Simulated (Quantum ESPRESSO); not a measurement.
# LiF (Griceite): functionals and potentials for phonons, part 3 of 4

Aim: how far do the phonons of LiF (Griceite) hang on the functional and the potentials?

Quantum ESPRESSO 7.5; DFT LDA, scalar-relativistic, plane waves, PseudoDojo norm-conserving pseudopotentials.

So far, mean static dielectric tensor (ions relaxed, fixed cell): step 6 (modes with the sum rule) 8.12.

## 9. Ground state, PBE, PseudoDojo NC

Level of this step: DFT PBE, scalar-relativistic, plane waves, PseudoDojo norm-conserving pseudopotentials (Quantum ESPRESSO).

Contents of scf.in:

```
&control
   calculation = 'scf'
   prefix = 'x'
   outdir = './tmp'
   pseudo_dir = './pseudo'
   tprnfor = .true.
   tstress = .true.
/
&system
   ibrav = 0
   nat = 2
   ntyp = 2
   ecutwfc = 84.0
   occupations = 'fixed'
   nbnd = 7
/
&electrons
   conv_thr = 1.0d-12
   mixing_beta = 0.7
   electron_maxstep = 100
/
ATOMIC_SPECIES
 Li      6.9400  Li.upf
 F      18.9984  F.upf
CELL_PARAMETERS angstrom
     0.000000000    2.030507545    2.030507545
     2.030507545    0.000000000    2.030507545
     2.030507545    2.030507545    0.000000000
ATOMIC_POSITIONS crystal
 Li     0.000000000   0.000000000   0.000000000
 F      0.500000000   0.500000000   0.500000000
K_POINTS automatic
 8 8 8 0 0 0
```

Command:

```sh
OMP_NUM_THREADS=1 mpirun -n 4 pw.x -nk 4 -in scf.in > scf.out
```

The log of the run:

```text
[banners, grids, parts of the stress and lines that vanish by symmetry left out]
[banner, memory and clock lines left out]
Program PWSCF v.7.5

[...]
kinetic-energy cutoff     =      84.0000  Ry
     charge density cutoff     =     336.0000  Ry
     scf convergence threshold =      1.0E-12
[...]
Exchange-correlation= PBE
                           (   1   4   3   4   0   0   0)
[...]
48 Sym. Ops., with inversion, found
[...]
number of k points=    29
[...]
End of self-consistent calculation
[...]
highest occupied, lowest unoccupied level (ev):     0.7153    9.6144
!    total energy              =     -63.98249865 Ry
[...]
convergence has been achieved in  10 iterations
[...]
atom    1 type  1   force =     0.00000000    0.00000000   -0.00000000
     atom    2 type  2   force =     0.00000000   -0.00000000   -0.00000000
     Total force =     0.000000     Total SCF correction =     0.000000
[...]
total   stress  (Ry/bohr**3)                   (kbar)     P=        0.01
[...]
XML data file, charge density, pseudopotentials, collected wavefunctions
```

Elapsed: 3.5 s, on 4 MPI ranks of Intel Xeon Platinum 8488C (Sapphire Rapids), shared host; 13 s of CPU time.

Numbers from this step:

* pressure: 0.001 GPa

## 10. Linear response at Γ, PBE, PseudoDojo NC

It starts from a fresh copy of the ground state of step 9.

Contents of ph.in:

```
phonons
&inputph
   prefix = 'x'
   outdir = './tmp'
   fildyn = 'g.dyn'
   tr2_ph = 1.0d-18
   epsil = .true.
/
0.000000000000 0.000000000000 0.000000000000
```

Command:

```sh
OMP_NUM_THREADS=1 mpirun -n 4 ph.x -nk 4 -in ph.in > ph.out
```

The log of the run:

```text
[banners, grids, parts of the stress and lines that vanish by symmetry left out]
[banner, memory and clock lines left out]
Program PHONON v.7.5

[...]
Exchange-correlation= PBE
                           (   1   4   3   4   0   0   0)
[...]
kinetic-energy cut-off    =      84.0000  Ry
     charge density cut-off    =     336.0000  Ry
     convergence threshold     =      1.0E-18
[...]
Exchange-correlation= PBE
                           (   1   4   3   4   0   0   0)
[...]
q = (   0.0000000   0.0000000   0.0000000 )
     49 Sym.Ops. (with q -> -q+G )
     G cutoff =  250.6204  (  11791 G-vectors)     FFT grid: ( 32, 32, 32)
     number of k points=    29
[...]
Mode symmetry, O_h (m-3m)  point group:
[...]
Dielectric constant
[...]
End of electric fields calculation
          Dielectric constant in cartesian axis
          (       2.043677050      -0.000000000       0.000000000 )
[...]
Ey  (        0.00000        1.05474        0.00000 )
      Ez  (        0.00000        0.00000        1.05474 )
           atom    2  F     Mean Z*:       -1.05427
      Ex  (       -1.05427        0.00000        0.00000 )
      Ey  (        0.00000       -1.05427        0.00000 )
      Ez  (        0.00000        0.00000       -1.05427 )
          Effective charges Sum: Mean:        0.00047
[...]
Effective charges (d Force / dE) in cartesian axis with asr applied:
           atom    1  Li    Mean Z*:        1.05451
[...]
atom    2  F     Mean Z*:       -1.05451
[...]
q = (    0.000000000   0.000000000   0.000000000 )
[...]
freq (    1) =       0.411052 [THz] =      13.711217 [cm-1]
     freq (    2) =       0.411052 [THz] =      13.711217 [cm-1]
     freq (    3) =       0.411052 [THz] =      13.711217 [cm-1]
     freq (    4) =       8.113081 [THz] =     270.623246 [cm-1]
     freq (    5) =       8.113081 [THz] =     270.623246 [cm-1]
     freq (    6) =       8.113081 [THz] =     270.623246 [cm-1]
[...]
Mode symmetry, O_h (m-3m)  point group:
     freq (   1-   3) =         13.7  [cm-1]   --> T_1u G_15  G_4- I
     freq (   4-   6) =        270.6  [cm-1]   --> T_1u G_15  G_4- I
```

Elapsed: 19 s, on 4 MPI ranks; 73 s of CPU time.

Numbers from this step:

```yaml
miss_of_the_charge_sum_rule: 4.70e-4 e
largest_acoustic_frequency_at_the_zone_centre_before_the_sum_rule: 13.71 cm⁻¹
highest_optical_zone_centre_mode_no_lo_to_term: 270.6 cm⁻¹
lowest_optical_zone_centre_mode: 270.6 cm⁻¹
mean_high_frequency_dielectric_constant: 2.044
largest_born_charge_in_size_third_of_the_trace: 1.055 e
```

Born charge (rows field, columns displacement), before the sum rule (e), principal values of the symmetric part by kind of site:

```csv
atom,atoms with these values,low,middle,high,mean
Li1,1,1.05,1.05,1.05,1.05
F2,1,-1.05,-1.05,-1.05,-1.05
```

In full for Li1:

```
1.05 0.00 0.00
0.00 1.05 0.00
0.00 0.00 1.05
```

The acoustic modes at Γ come out as far as 13.7 cm⁻¹ from zero, where they should vanish, a sizeable error of basis and grid; the Born charges miss their sum rule by 4.7e-4 e, which is good.

## 11. Modes with the sum rule, PBE, PseudoDojo NC

Contents of dynmat.in:

```
&input
   fildyn = 'g.dyn'
   asr = 'simple'
   fileig = 'dynmat.eig'
   lperm = .true.
/
```

Command:

```sh
dynmat.x -in dynmat.in > dynmat.out
```

The log of the run:

```text
[banners, grids, parts of the stress and lines that vanish by symmetry left out]
[banner, memory and clock lines left out]
Program DYNMAT v.7.5

     Reading Dynamical Matrix from file g.dyn
     ...Force constants read
     ...epsilon and Z* read
     A direction for q was not specified:TO-LO splitting will be absent

     Polarizability (A^3 units)
     multiply by 0.741899 for Clausius-Mossotti correction
         1.390593   -0.000000    0.000000
        -0.000000    1.390593    0.000000
[...]
IR activities are in (D/A)^2/amu units

# mode   [cm-1]    [THz]      IR
    1     -0.00   -0.0000    0.0000
    2     -0.00   -0.0000    0.0000
    3     -0.00   -0.0000    0.0000
    4    270.04    8.0955    5.0470
    5    270.04    8.0955    5.0470
    6    270.04    8.0955    5.0470

Electronic dielectric permittivity tensor (relative, adimensional)
[...]
... with zone-center polar mode contributions
[...]
0.000000   10.860220    0.000000
         0.000000    0.000000   10.860220
```

The job ended after 0.8 s (1 thread).

Read from the output:

```
highest optical zone-centre mode (no LO-TO term) : 270.0 cm⁻¹
lowest optical zone-centre mode                  : 270.0 cm⁻¹
mean static dielectric constant                  : 10.86
```

Unit eigenvectors of the mass-weighted matrix after the sum rule; no LO-TO term. Modes at Γ, with each element's share of the kinetic energy:

```csv
mode,frequency (cm⁻¹),symmetry,Li %,F %
1,0.0,acoustic,27,73
2,0.0,acoustic,27,73
3,0.0,acoustic,27,73
4,270.0,T1u,73,27
5,270.0,T1u,73,27
6,270.0,T1u,73,27
```

With PBE and PseudoDojo NC the highest optical mode lies at 270 cm⁻¹, -21.2 % from the first level, in a cell 12.5 % larger.

## 12. Check by a frozen phonon, PBE, PseudoDojo NC

The atoms are moved along one mode, by 0.015 Å at most in any Cartesian component, and the restoring forces give its frequency without the response code: a check of the response kernel of this functional.

Contents of frozen.in:

```
&control
   calculation = 'scf'
   prefix = 'x'
   outdir = './tmp'
   pseudo_dir = './pseudo'
   tprnfor = .true.
/
&system
   ibrav = 0
   nat = 2
   ntyp = 2
   ecutwfc = 84.0
   occupations = 'fixed'
   nbnd = 7
/
&electrons
   conv_thr = 1.0d-11
   mixing_beta = 0.7
   electron_maxstep = 100
/
ATOMIC_SPECIES
 Li      6.9400  Li.upf
 F      18.9984  F.upf
CELL_PARAMETERS angstrom
     0.000000000    2.030507545    2.030507545
     2.030507545    0.000000000    2.030507545
     2.030507545    2.030507545    0.000000000
ATOMIC_POSITIONS crystal
 Li     0.003693658  -0.003693658   0.003693658
 F      0.498650577   0.501349423   0.498650577
K_POINTS automatic
 8 8 8 0 0 0
```

Command:

```sh
OMP_NUM_THREADS=1 mpirun -n 4 pw.x -nk 4 -in frozen.in > frozen.out
```

The log of the run:

```text
[banners, grids, parts of the stress and lines that vanish by symmetry left out]
[banner, memory and clock lines left out]
Program PWSCF v.7.5

     Message from routine setup:
     using ibrav=0 with symmetry is DISCOURAGED, use correct ibrav instead

     G-vector sticks info

     bravais-lattice index     =            0
     lattice parameter (alat)  =       5.4265  a.u.
     unit-cell volume          =     112.9901 (a.u.)^3
     number of atoms/cell      =            2
     number of atomic types    =            2
     number of electrons       =        10.00
     number of Kohn-Sham states=            7
     kinetic-energy cutoff     =      84.0000  Ry
     charge density cutoff     =     336.0000  Ry
     scf convergence threshold =      1.0E-11
     mixing beta               =       0.7000
     number of iterations used =            8  plain     mixing
     Exchange-correlation= PBE
                           (   1   4   3   4   0   0   0)

     celldm(1)=   5.426483  celldm(2)=   0.000000  celldm(3)=   0.000000
     celldm(4)=   0.000000  celldm(5)=   0.000000  celldm(6)=   0.000000

     crystal axes: (cart. coord. in units of alat)
               a(1) = (   0.000000   0.707107   0.707107 )
               a(2) = (   0.707107   0.000000   0.707107 )
               a(3) = (   0.707107   0.707107   0.000000 )

     reciprocal axes: (cart. coord. in units 2 pi/alat)
               b(1) = ( -0.707107  0.707107  0.707107 )
               b(2) = (  0.707107 -0.707107  0.707107 )
               b(3) = (  0.707107  0.707107 -0.707107 )

     PseudoPot. # 1 for Li read from file:
     ./pseudo/Li.upf
     Pseudo is Norm-conserving, Zval =  3.0
     Using radial grid of 1944 points,  4 beta functions with:
                l(1) =   0
                l(2) =   0
                l(3) =   1
                l(4) =   1

     PseudoPot. # 2 for F  read from file:
     ./pseudo/F.upf
     Pseudo is Norm-conserving + core correction, Zval =  7.0
     Using radial grid of  832 points,  5 beta functions with:
                l(1) =   0
                l(2) =   0
                l(3) =   1
                l(4) =   1
                l(5) =   2

     atomic species   valence    mass     pseudopotential
     Li                3.00     6.94000     Li( 1.00)
     F                 7.00    18.99840     F ( 1.00)

      8 Sym. Ops. (no inversion) found

   Cartesian axes

     site n.     atom                  positions (alat units)
         1        Li     tau(   1) = (   0.0000000   0.0052236   0.0000000  )
         2        F      tau(   2) = (   0.7071068   0.7051984   0.7071068  )

     number of k points=    59
                       cart. coord. in units 2pi/alat
        k(    1) = (   0.0000000   0.0000000   0.0000000), wk =   0.0039062
        k(    2) = (   0.0883883   0.0883883  -0.0883883), wk =   0.0312500
        k(    3) = (   0.1767767   0.1767767  -0.1767767), wk =   0.0312500
        [... further k-points left out ...]

     Dense  grid:    11791 G-vectors     FFT dimensions: (  32,  32,  32)

     Initial potential from superposition of free atoms

     starting charge       9.9954, renormalised to      10.0000
     Starting wfcs are    6 randomized atomic wfcs +    1 random wfcs

     per-process dynamical memory:    14.2 Mb

     Self-consistent Calculation

     iteration #  1     ecut=    84.00 Ry     beta= 0.70
     Davidson diagonalization with overlap
     ethr =  1.00E-02,  avg # of iterations =  3.6

     total energy              =     -63.93360275 Ry
     estimated scf accuracy    <       0.12082588 Ry

     iteration #  2     ecut=    84.00 Ry     beta= 0.70
     Davidson diagonalization with overlap
     ethr =  1.21E-03,  avg # of iterations =  2.0

     total energy              =     -63.96744276 Ry
     estimated scf accuracy    <       0.07398388 Ry

     iteration #  3     ecut=    84.00 Ry     beta= 0.70
     Davidson diagonalization with overlap
     ethr =  7.40E-04,  avg # of iterations =  2.0

     total energy              =     -63.98239925 Ry
     estimated scf accuracy    <       0.00060979 Ry

     iteration #  4     ecut=    84.00 Ry     beta= 0.70
     Davidson diagonalization with overlap
     ethr =  6.10E-06,  avg # of iterations =  3.1

     total energy              =     -63.98246987 Ry
     estimated scf accuracy    <       0.00004998 Ry

     iteration #  5     ecut=    84.00 Ry     beta= 0.70
     Davidson diagonalization with overlap
     ethr =  5.00E-07,  avg # of iterations =  1.8

     total energy              =     -63.98247717 Ry
     estimated scf accuracy    <       0.00000063 Ry

     iteration #  6     ecut=    84.00 Ry     beta= 0.70
     Davidson diagonalization with overlap
     ethr =  6.28E-09,  avg # of iterations =  2.0

     total energy              =     -63.98247749 Ry
     estimated scf accuracy    <       0.00000012 Ry

     iteration #  7     ecut=    84.00 Ry     beta= 0.70
     Davidson diagonalization with overlap
     ethr =  1.25E-09,  avg # of iterations =  1.0

     total energy              =     -63.98247750 Ry
     estimated scf accuracy    <       0.00000001 Ry

     iteration #  8     ecut=    84.00 Ry     beta= 0.70
     Davidson diagonalization with overlap
     ethr =  1.07E-10,  avg # of iterations =  2.0

     total energy              =     -63.98247750 Ry
     estimated scf accuracy    <          1.1E-09 Ry

     iteration #  9     ecut=    84.00 Ry     beta= 0.70
     Davidson diagonalization with overlap
     ethr =  1.07E-11,  avg # of iterations =  1.2

     total energy              =     -63.98247750 Ry
     estimated scf accuracy    <          8.3E-11 Ry

     iteration # 10     ecut=    84.00 Ry     beta= 0.70
     Davidson diagonalization with overlap
     ethr =  8.31E-13,  avg # of iterations =  2.0

     End of self-consistent calculation

          k = 0.0000 0.0000 0.0000 (  1459 PWs)   bands (ev):

   -40.1861 -19.1135   0.7145   0.7152   0.7152   9.6138  24.3689

          k = 0.0884 0.0884-0.0884 (  1450 PWs)   bands (ev):

   -40.1785 -19.0565   0.2943   0.6813   0.6817  10.0526  21.1242

     [... levels at further k-points left out ...]

     highest occupied, lowest unoccupied level (ev):     0.7152    9.6138

!    total energy              =     -63.98247750 Ry
     estimated scf accuracy    <          4.1E-13 Ry

     The total energy is the sum of the following terms:
     one-electron contribution =     -25.65584339 Ry
     hartree contribution      =      16.88193785 Ry
     xc contribution           =     -14.59436154 Ry
     ewald contribution        =     -40.61421043 Ry

     convergence has been achieved in  10 iterations

     Forces acting on atoms (cartesian axes, Ry/au):

     atom    1 type  1   force =     0.00000000   -0.00109446   -0.00000000
     atom    2 type  2   force =    -0.00000000    0.00109446    0.00000000

     Total force =     0.001548     Total SCF correction =     0.000000

     XML data file, charge density, pseudopotentials, collected wavefunctions
```

Wall time 4.5 s (4 MPI ranks); 17 s of CPU time.

This step gave:

```
frequency from the forces      : 271.1 cm⁻¹
frequency from linear response : 270 cm⁻¹
```

The forces give 271.1 cm⁻¹ against 270.0 cm⁻¹ from linear response after the sum rule and 270.6 cm⁻¹ before it.

## 13. Modes along a direction of q (0 0 1)

Contents of dynmat.in:

```
&input
   fildyn = 'g.dyn'
   asr = 'simple'
   fileig = 'dynmat.eig'
   q(1) = 0.0
   q(2) = 0.0
   q(3) = 1.0
/
```

Command:

```sh
dynmat.x -in dynmat.in > dynmat.out
```

The log of the run:

```text
[banner, memory and clock lines left out]
Program DYNMAT v.7.5

     Reading Dynamical Matrix from file g.dyn
     ...Force constants read
     ...epsilon and Z* read

     Polarizability (A^3 units)
     multiply by 0.741899 for Clausius-Mossotti correction
         1.390593   -0.000000    0.000000
        -0.000000    1.390593    0.000000
         0.000000    0.000000    1.390593

     IR activities are in (D/A)^2/amu units

# mode   [cm-1]    [THz]      IR
    1     -0.00   -0.0000    0.0000
    2     -0.00   -0.0000    0.0000
    3      0.00    0.0000    0.0000
    4    270.04    8.0955    5.0470
    5    270.04    8.0955    5.0470
    6    622.50   18.6620    5.0470
```

It took 0.81 s on 1 thread.

This step gave:

```
highest mode moved by the LO-TO term : 622.5 cm⁻¹
```

Zone-centre frequencies as printed; negative means imaginary. Modes:

```csv
mode,frequency (cm⁻¹)
1,0
2,0
3,0
4,270
5,270
6,622.5
```

The field moves one mode, from 270 to 622 cm⁻¹; the others stay.

## 14. Relaxing the cell and atoms, PBEsol, PseudoDojo NC

The potential files change with the level, under the same file names as before.

This step: DFT PBEsol, scalar-relativistic, plane waves, PseudoDojo norm-conserving pseudopotentials (Quantum ESPRESSO 7.5).

Contents of relax.in:

```
&control
   calculation = 'vc-relax'
   prefix = 'x'
   outdir = './tmp'
   pseudo_dir = './pseudo'
   tprnfor = .true.
   tstress = .true.
   forc_conv_thr = 2.0d-05
   etot_conv_thr = 1.0d-07
   nstep = 40
/
&system
   ibrav = 0
   nat = 2
   ntyp = 2
   ecutwfc = 101
   occupations = 'fixed'
   nbnd = 7
/
&electrons
   conv_thr = 1.0d-11
   mixing_beta = 0.7
   electron_maxstep = 100
/
&ions
/
&cell
   press_conv_thr = 0.2
/
ATOMIC_SPECIES
 Li      6.9400  Li.upf
 F      18.9984  F.upf
CELL_PARAMETERS angstrom
     0.000000000    1.952480389    1.952480389
     1.952480389    0.000000000    1.952480389
     1.952480389    1.952480389    0.000000000
ATOMIC_POSITIONS crystal
 Li     0.000000000   0.000000000   0.000000000
 F      0.500000000   0.500000000   0.500000000
K_POINTS automatic
 8 8 8 0 0 0
```

Command:

```sh
OMP_NUM_THREADS=1 mpirun -n 4 pw.x -nk 4 -in relax.in > relax.out
```

The log of the run:

```text
[banners, grids, parts of the stress and lines that vanish by symmetry left out]
[banner, memory and clock lines left out]
Program PWSCF v.7.5

[...]
kinetic-energy cutoff     =     101.0000  Ry
     charge density cutoff     =     404.0000  Ry
     scf convergence threshold =      1.0E-11
[...]
energy convergence thresh.=      1.0E-07
     force convergence thresh. =      2.0E-05
     press convergence thresh. =      2.0E-01
     Exchange-correlation= PBESOL
                           (   1   4  10   8   0   0   0)
[...]
48 Sym. Ops., with inversion, found
[...]
number of k points=    29
[...]
End of self-consistent calculation
[...]
highest occupied, lowest unoccupied level (ev):     1.5981   11.4151
!    total energy              =     -63.68980029 Ry
[...]
convergence has been achieved in   8 iterations
[...]
charge density cutoff     =     404.0000  Ry
     scf convergence threshold =      1.0E-13
[...]
press convergence thresh. =      2.0E-01
     Exchange-correlation= PBESOL
                           (   1   4  10   8   0   0   0)
[...]
48 Sym. Ops., with inversion, found
[...]
number of k points=    29
[...]
c_bands:  1 eigenvalues not converged
[...]
End of self-consistent calculation
[...]
highest occupied, lowest unoccupied level (ev):     0.9794   10.1034
!    total energy              =     -63.69131007 Ry
[...]
convergence has been achieved in  10 iterations
[...]
atom    1 type  1   force =     0.00000000    0.00000000   -0.00000000
     atom    2 type  2   force =    -0.00000000   -0.00000000    0.00000000
     Total force =     0.000000     Total SCF correction =     0.000000
[...]
total   stress  (Ry/bohr**3)                   (kbar)     P=        0.07
[...]
XML data file, charge density, pseudopotentials, collected wavefunctions
```

The job ended after 10 s (4 MPI ranks; 40 s of CPU time).

The steps of the relaxation:

```csv
step,energy less that of the first step (eV),largest force (eV/Å),pressure (GPa),volume (Å³)
1,0.0000,0.0000,6.21,14.89
2,-0.0140,0.0000,3.30,15.36
3,-0.0202,0.0000,0.53,15.90
4,-0.0204,0.0000,0.03,16.00
5,-0.0204,0.0000,0.00,16.01
6,-0.0205,0.0000,0.01,16.01
```

```csv
"conventional cell, symmetrised",before,after,change
a (Å),3.905,4.001,+2.5 %
b (Å),3.905,4.001,+2.5 %
c (Å),3.905,4.001,+2.5 %
volume (Å³/atom),7.44,8.01,+7.6 %
```

The relaxed structure:

```cif
data_structure
_symmetry_space_group_name_H-M 'P 1'
_symmetry_Int_Tables_number 1
_cell_length_a 2.8291
_cell_length_b 2.8291
_cell_length_c 2.8291
_cell_angle_alpha 60.000
_cell_angle_beta 60.000
_cell_angle_gamma 60.000
_cell_volume 16.01
loop_
_atom_site_label
_atom_site_type_symbol
_atom_site_fract_x
_atom_site_fract_y
_atom_site_fract_z
_atom_site_occupancy
Li1 Li 0.00000 0.00000 0.00000 1
F2 F 0.50000 0.50000 0.50000 1
```

Read from the output:

```
volume per atom   : 8.005 Å³
pressure          : 0.007000 GPa
gap on the k-mesh : 9.124 eV
```

The volume changes by +7.6 % from the cell with which this run began.

(Continued in part 4 of 4.)

[Host names and launcher messages were left out of these logs when they were recorded.]

[Logs are printed without paths, hosts, clocks, repeated set-up lines and the standing remarks that a program may print on its own settings, such as how far it seeks lower states.]

[Hosts, paths, dates, database ids (printed as entryN), source tags and the programs' standing remarks are cut or masked in the printed files.]
